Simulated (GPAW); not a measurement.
# NaH: what the settings do to the optical spectrum

Settings are changed, step by step, from a base run on NaH.

Method: DFT, LDA, plane-wave PAW (GPAW data sets), scalar-relativistic, RPA, optical limit, in GPAW 26.7.0.

Report form: the programs' logs are mostly left out.

### Step 1. Starting point

Symmetry: Fm-3m, No. 225, cubic system. The conventional cell has a = 4.880 Å, b = 4.880 Å, c = 4.880 Å, α = 90.00°, β = 90.00°, γ = 90.00°. Nearest to Na lie 6 H at 2.44 Å. Nearest to H lie 6 Na at 2.44 Å. Farther neighbours are not listed.

### Step 2. Ground state

First the ground state: is it a metal or has it a gap?

This step: DFT, LDA, plane-wave PAW (GPAW data sets), scalar-relativistic, ground state (GPAW 26.7.0).

Input file gs.py:

```python
from ase import Atoms
from ase.dft.bandgap import bandgap
from gpaw import GPAW, PW, FermiDirac

atoms = Atoms(['Na', 'H'],
              cell=[[0.000000000000, 2.440000000000, 2.440000000000],
                    [2.440000000000, 0.000000000000, 2.440000000000],
                    [2.440000000000, 2.440000000000, 0.000000000000]],
              scaled_positions=[[0.000000000000, 0.000000000000, 0.000000000000],
                                [0.500000000000, 0.500000000000, 0.500000000000]],
              pbc=[True, True, True])
atoms.calc = GPAW(mode=PW(500), xc='LDA', kpts={'size': (8, 8, 8), 'gamma': True},
                  occupations=FermiDirac(0.05), maxiter=150, txt='gs.txt')
print('energy (eV)', atoms.get_potential_energy())
print('Fermi level (eV)', atoms.calc.get_fermi_level())
print('valence electrons', atoms.calc.get_number_of_electrons())
print('gap (eV)', bandgap(atoms.calc, output=None)[0])
print('direct gap (eV)', bandgap(atoms.calc, direct=True, output=None)[0])
atoms.calc.write('gs.gpw')
```

The run is started by

```sh
> OMP_NUM_THREADS=1 python gs.py
```

Wall time 4.2 s (1 thread of Arm Neoverse V1, shared host); peak memory 0.12 GiB.

Read-outs, printed or worked out from the files:

- energy: -5.387 eV
- Fermi energy: -0.1363 eV
- gap on the k-mesh: 3.365 eV
- direct gap on the mesh: 4.262 eV
- electrons: 8

There is a gap, 3.37 eV on this mesh (points off the mesh can give less), so no carriers' term is needed.

### Step 3. Bands for the response

At the fixed density, many empty bands are solved on the mesh of the response, since the spectrum sums over them.

This step: DFT, LDA, plane-wave PAW (GPAW data sets), scalar-relativistic, bands at fixed density (GPAW 26.7.0).

Input file nscf.py:

```python
from ase.dft.bandgap import bandgap
from gpaw import GPAW, FermiDirac

calc = GPAW('gs.gpw').fixed_density(kpts={'size': (14, 14, 14), 'gamma': True}, nbands=27, convergence={'bands': 21},
                                    occupations=FermiDirac(0.001), txt='nscf.txt')
print('gap (eV)', bandgap(calc, output=None)[0])
print('direct gap (eV)', bandgap(calc, direct=True, output=None)[0])
print('top band over the Fermi level (eV)', min(calc.get_eigenvalues(kpt=k)[20] for k in range(len(calc.get_ibz_k_points()))) - calc.get_fermi_level())
calc.write('full.gpw', mode='all')
```

The run is started by

```sh
> OMP_NUM_THREADS=1 python nscf.py
```

The job ended after 32 s (1 thread; peak memory 0.17 GiB).

Numbers from this step:

- gap on the k-mesh: 3.375 eV

### Step 4. Dielectric function, RPA

Local fields let the induced charge screen the field inside the cell, which as a rule lowers ε, most along directions where the density is uneven.

This step: DFT, LDA, plane-wave PAW (GPAW data sets), scalar-relativistic, RPA, optical limit (GPAW 26.7.0).

Input file df.py:

```python
from gpaw.response.df import DielectricFunction

df = DielectricFunction('full.gpw', frequencies={'type': 'nonlinear', 'domega0': 0.03, 'omega2': 8},
                        ecut=30,
                        eta=0.1,
                        nbands=21,
                        txt='df.txt')
for direction in ['x']:
    df.get_dielectric_function(xc='RPA', direction=direction, filename=f'df_{direction}.csv')
```

The run is started by

```sh
> OMP_NUM_THREADS=1 python df.py
```

Wall time 5.4 s (1 thread); peak memory 0.17 GiB.

Read-outs, printed or worked out from the files:

- electronic dielectric constant ε∞, mean over x, y and z (by symmetry where fewer were run): 3.068
- main peak of Im epsilon, first axis: 5.171 eV
- centre of weight of the strongest loss peak in the window: 10.47 eV

The Im ε, E ∥ x has structure finer than the step of the table below, so its rows give means over 1 eV, whole bins alone (the curve runs from 0 to 29.9 eV). Peaks (eV: height): 5.2: 9.37, 6.5: 4.00.

Values under the direct gap are tails of Lorentzian lines. Im ε, E ∥ x against photon energy; means over each step:

```
photon energy (eV)  Im ε, E ∥ x
                 1       0.0142
                 2       0.0368
                 3       0.0969
                 4         1.01
                 5         7.04
                 6         4.07
                 7         2.06
                 8         1.15
                 9        0.838
                10        0.629
                11        0.495
                12        0.356
                13        0.293
                14        0.250
                15        0.198
                16        0.130
                17        0.114
                18       0.0774
                19       0.0649
                20       0.0706
                21        0.132
                22        0.110
                23       0.0900
                24       0.0778
                25       0.0675
                26       0.0829
                27        0.135
                28       0.0945
                29       0.0939
```

### Step 5. Bootstrap kernel with scissors of 2 eV

The bootstrap kernel takes its long-range strength from the dielectric function itself, with no typed parameter.

This step: DFT, LDA, plane-wave PAW (GPAW data sets), scalar-relativistic, linear-response TDDFT with the bootstrap kernel, optical limit (GPAW 26.7.0).

Changes to df.py since step 4:

```diff
@@ -6,4 +6,5 @@
                         nbands=21,
+                        eshift=2,
                         txt='df.txt')
 for direction in ['x']:
-    df.get_dielectric_function(xc='RPA', direction=direction, filename=f'df_{direction}.csv')
+    df.get_dielectric_function(xc='Bootstrap', direction=direction, filename=f'df_{direction}.csv')
```

The run is started by

```sh
> OMP_NUM_THREADS=1 python df.py
```

The job ended after 5.4 s (1 thread; peak memory 0.17 GiB).

This step gave:

```
electronic dielectric constant ε∞, mean over x, y and z (by symmetry where fewer were run) : 3.212
main peak of Im epsilon, first axis                                                        : 6.120 eV
centre of weight of the strongest loss peak in the window                                  : 11.96 eV
```

The Im ε has structure finer than the step of the table below, so its rows give means over 1 eV, whole bins alone (the curve runs from 0 to 29.9 eV). Peaks (eV: height): base run 5.2: 9.37, 6.5: 4.00; bootstrap kernel with scissors of 2 eV 6.1: 41.2.

The runs together. The Im ε by photon energy; means over each step:

```
photon energy (eV)  base run  bootstrap kernel with scissors of 2 eV
                 1    0.0142                                  0.0106
                 2    0.0368                                  0.0250
                 3    0.0969                                  0.0511
                 4      1.01                                   0.118
                 5      7.04                                   0.471
                 6      4.07                                    12.5
                 7      2.06                                    3.96
                 8      1.15                                    1.68
                 9     0.838                                    1.03
                10     0.629                                   0.724
                11     0.495                                   0.567
                12     0.356                                   0.468
                13     0.293                                   0.384
                14     0.250                                   0.286
                15     0.198                                   0.244
                16     0.130                                   0.215
                17     0.114                                   0.165
                18    0.0774                                   0.114
                19    0.0649                                   0.100
                20    0.0706                                  0.0692
                21     0.132                                  0.0617
                22     0.110                                  0.0696
                23    0.0900                                   0.127
                24    0.0778                                  0.0975
                25    0.0675                                  0.0802
                26    0.0829                                  0.0679
                27     0.135                                  0.0595
                28    0.0945                                  0.0793
                29    0.0939                                   0.132
```

ε∞ goes from 3.07 to 3.21, the main peak, at 5.17 eV before, now lies at 6.12 eV and the centre of weight of the strongest loss peak goes from 10.5 to 12.0 eV, at about the same cost with the bands' step included (this step alone took 5.4 s, against 5.4 s). Kernel and scissors change together here, so their effects are mixed.

### Step 6. Local-field cutoff, 100 eV

Local fields come from the short-wavelength part of the response; the cutoff sets how many plane waves describe it.

This step: DFT, LDA, plane-wave PAW (GPAW data sets), scalar-relativistic, RPA, optical limit (GPAW 26.7.0).

Input file df.py:

```python
from gpaw.response.df import DielectricFunction

df = DielectricFunction('full.gpw', frequencies={'type': 'nonlinear', 'domega0': 0.03, 'omega2': 8},
                        ecut=100,
                        eta=0.1,
                        nbands=21,
                        txt='df.txt')
for direction in ['x']:
    df.get_dielectric_function(xc='RPA', direction=direction, filename=f'df_{direction}.csv')
```

The run is started by

```sh
> OMP_NUM_THREADS=1 python df.py
```

Run time: 6.2 s. Hardware: 1 thread; peak memory 0.25 GiB.

Read-outs, printed or worked out from the files:

* electronic dielectric constant ε∞, mean over x, y and z (by symmetry where fewer were run): 3.058
* main peak of Im epsilon, first axis: 5.172 eV
* centre of weight of the strongest loss peak in the window: 10.45 eV

The Im ε has structure finer than the step of the table below, so its rows give means over 1 eV, whole bins alone (the curve runs from 0 to 29.9 eV). Peaks (eV: height): base run 5.2: 9.37, 6.5: 4.00; local-field cutoff, 100 eV 5.2: 9.32, 6.5: 3.98.

The runs together. Im ε against photon energy; means over each step:

```
photon energy (eV)  base run  local-field cutoff, 100 eV
                 1    0.0142                      0.0142
                 2    0.0368                      0.0366
                 3    0.0969                      0.0963
                 4      1.01                        1.01
                 5      7.04                        7.00
                 6      4.07                        4.06
                 7      2.06                        2.06
                 8      1.15                        1.14
                 9     0.838                       0.834
                10     0.629                       0.626
                11     0.495                       0.492
                12     0.356                       0.354
                13     0.293                       0.291
                14     0.250                       0.248
                15     0.198                       0.197
                16     0.130                       0.129
                17     0.114                       0.113
                18    0.0774                      0.0764
                19    0.0649                      0.0633
                20    0.0706                      0.0679
                21     0.132                       0.126
                22     0.110                       0.108
                23    0.0900                      0.0882
                24    0.0778                      0.0779
                25    0.0675                      0.0680
                26    0.0829                      0.0831
                27     0.135                       0.134
                28    0.0945                      0.0943
                29    0.0939                      0.0927
```

ε∞ goes from 3.07 to 3.06, the main peak stays at 5.17 eV and the centre of weight of the strongest loss peak stays at 10.5 eV, at about the same cost with the bands' step included (this step alone took 6.2 s, against 5.4 s).

### Step 7. Another setting tried

In this try the input is made faulty on purpose, to show what that does.

Input file df.py:

```python
from gpaw.response.df import DielectricFunction

df = DielectricFunction('full.gpw', frequencies={'type': 'nonlinear', 'domega0': 0.03, 'omega2': 8},
                        ecut=30,
                        eta=0.1,
                        nbands=21,
                        txt='df.txt')
for direction in ['w']:
    df.get_dielectric_function(xc='RPA', direction=direction, filename=f'df_{direction}.csv')
```

The run is started by

```sh
> OMP_NUM_THREADS=1 python df.py
```

Run time: 5.4 s. Hardware: 1 thread; peak memory 0.17 GiB.

The run ended with an error.

The fault put into the input: a direction that is no axis.

The base run's input doesn't have this fault.

### Step 8. Scissors of 1 eV

The gap is opened by hand; the transitions move up and the static response falls.

Changes to df.py since step 7:

```diff
@@ -6,4 +6,5 @@
                         nbands=21,
+                        eshift=1,
                         txt='df.txt')
-for direction in ['w']:
+for direction in ['x']:
     df.get_dielectric_function(xc='RPA', direction=direction, filename=f'df_{direction}.csv')
```

The run is started by

```sh
> OMP_NUM_THREADS=1 python df.py
```

The job ended after 5.4 s (1 thread; peak memory 0.17 GiB).

Read-outs, printed or worked out from the files:

| Property | Result |
| --- | --- |
| electronic dielectric constant ε∞, mean over x, y and z (by symmetry where fewer were run) | 2.782 |
| main peak of Im epsilon, first axis | 6.174 eV |
| centre of weight of the strongest loss peak in the window | 11.70 eV |

The Im ε has structure finer than the step of the table below, so its rows give means over 1 eV, whole bins alone (the curve runs from 0 to 29.9 eV). Peaks (eV: height): base run 5.2: 9.37, 6.5: 4.00; scissors of 1 eV 6.2: 9.41, 7.5: 4.04.

The runs together. The Im ε by photon energy; means over each step:

```
photon energy (eV)  base run  scissors of 1 eV
                 1    0.0142           0.00831
                 2    0.0368            0.0196
                 3    0.0969            0.0406
                 4      1.01             0.100
                 5      7.04              1.02
                 6      4.07              7.08
                 7      2.06              4.11
                 8      1.15              2.09
                 9     0.838              1.16
                10     0.629             0.851
                11     0.495             0.639
                12     0.356             0.503
                13     0.293             0.363
                14     0.250             0.299
                15     0.198             0.255
                16     0.130             0.202
                17     0.114             0.133
                18    0.0774             0.116
                19    0.0649            0.0790
                20    0.0706            0.0666
                21     0.132            0.0723
                22     0.110             0.135
                23    0.0900             0.112
                24    0.0778            0.0918
                25    0.0675            0.0791
                26    0.0829            0.0688
                27     0.135            0.0835
                28    0.0945             0.134
                29    0.0939            0.0954
```

ε∞ goes from 3.07 to 2.78, the main peak goes from 5.17 to 6.17 eV and the centre of weight of the strongest loss peak goes from 10.5 to 11.7 eV, at about the same cost with the bands' step included (this step alone took 5.4 s, against 5.4 s).

### Step 9. Fewer bands

Against step 4, at the same geometry, the band count changes.

How many empty bands does the window need?

Changes to df.py since step 8:

```diff
@@ -5,4 +5,3 @@
                         eta=0.1,
-                        nbands=21,
-                        eshift=1,
+                        nbands=9,
                         txt='df.txt')
```

The run is started by

```sh
> OMP_NUM_THREADS=1 python df.py
```

It took 3.5 s on 1 thread; peak memory 0.17 GiB.

This step gave:

```
electronic dielectric constant ε∞, mean over x, y and z (by symmetry where fewer were run) : 3.024
main peak of Im epsilon, first axis                                                        : 5.179 eV
```

The runs together. Table of Im ε by photon energy; read off at these points:

```
photon energy (eV)  base run  fewer bands
               0.0         0            0
               1.0    0.0140       0.0137
               2.0    0.0357       0.0350
               3.0    0.0901       0.0881
               4.0     0.466        0.451
               5.0      7.52         7.23
               5.2      9.24         9.06
               6.0      3.98         4.04
               6.5      4.00         4.04
               7.0      1.75         1.76
               8.0     0.897        0.936
               8.5      1.52         1.55
               9.0     0.697        0.725
              10.0     0.726        0.765
              11.0     0.430        0.462
              12.0     0.400            -
              13.0     0.379            -
              14.0     0.252            -
              15.0     0.196            -
              16.0     0.128            -
              17.0     0.141            -
              18.0    0.0655            -
              19.0    0.0675            -
              20.0    0.0755            -
              21.0     0.140            -
              22.0    0.0983            -
              23.0    0.0866            -
              24.0    0.0847            -
              25.0    0.0853            -
              26.0    0.0799            -
              27.0     0.138            -
              28.0    0.0880            -
              29.0    0.0986            -
```

ε∞ goes from 3.07 to 3.02 and the main peak hardly moves (5.171 to 5.179 eV), at about the same cost with the bands' step included (this step alone took 3.5 s, against 5.4 s).

### Step 10. Runs side by side

Missteps, static runs and runs along another axis are left out of this table.

Times include the step that made the bands; memory is that of the last step alone.

Times are for 1 thread of Arm Neoverse V1, shared host. Results by setting:

```
no.                                     run  electronic dielectric constant ε∞, mean over x, y and z (by symmetry where fewer were run)  main peak of Im epsilon, first axis (eV)  time  memory (GiB)
  1                dielectric function, RPA                                                                                       3.068                                     5.171  38 s          0.17
  2  bootstrap kernel with scissors of 2 eV                                                                                       3.212                                     6.120  38 s          0.17
  3              local-field cutoff, 100 eV                                                                                       3.058                                     5.172  38 s          0.25
  4                        scissors of 1 eV                                                                                       2.782                                     6.174  38 s          0.17
  5                             fewer bands                                                                                       3.024                                     5.179  36 s          0.17
```

### Step 11. Results

```yaml
electronic_dielectric_constant_eps_infinity_mean_over_x_y_and_z_by_symmetry_where_fewer_were_run_rpa: 3.07
main_peak_of_im_epsilon_first_axis: 5.17 eV
centre_of_weight_of_the_strongest_loss_peak_in_the_window_first_axis: 10.5 eV
```

What this shows: ε∞, missteps apart, moves most in “scissors of 1 eV” (-9 %), “bootstrap kernel with scissors of 2 eV” (+5 %) and “fewer bands” (-1 %). It changes by under 1 % in “local-field cutoff, 100 eV”. On the mesh the gap is 3.38 eV and the least direct gap 4.26 eV, so on this mesh the band edges lie at different points. Across the runs of step 10 the electronic dielectric constant ε∞, mean over x, y and z (by symmetry where fewer were run) runs from 2.78 (scissors of 1 eV) to 3.21 (bootstrap kernel with scissors of 2 eV). In the base spectrum excitons and phonon-assisted transitions are missing; LDA gaps are as a rule too small, which pulls the onset down and ε∞ up. Long-range and bootstrap kernels model the attraction of electron and hole only roughly. The sum runs over mesh points, so small or evenly spaced maxima can still be ripples of the mesh.

[Machine, clock and banner lines and Python warnings are left out of the logs.]

[Logs are printed without paths, hosts, clocks, repeated set-up lines and the standing remarks that a program may print on its own settings, such as how far it seeks lower states.]

[Hosts, paths, dates, database ids (printed as entryN), source tags and the programs' standing remarks are cut or masked in the printed files.]
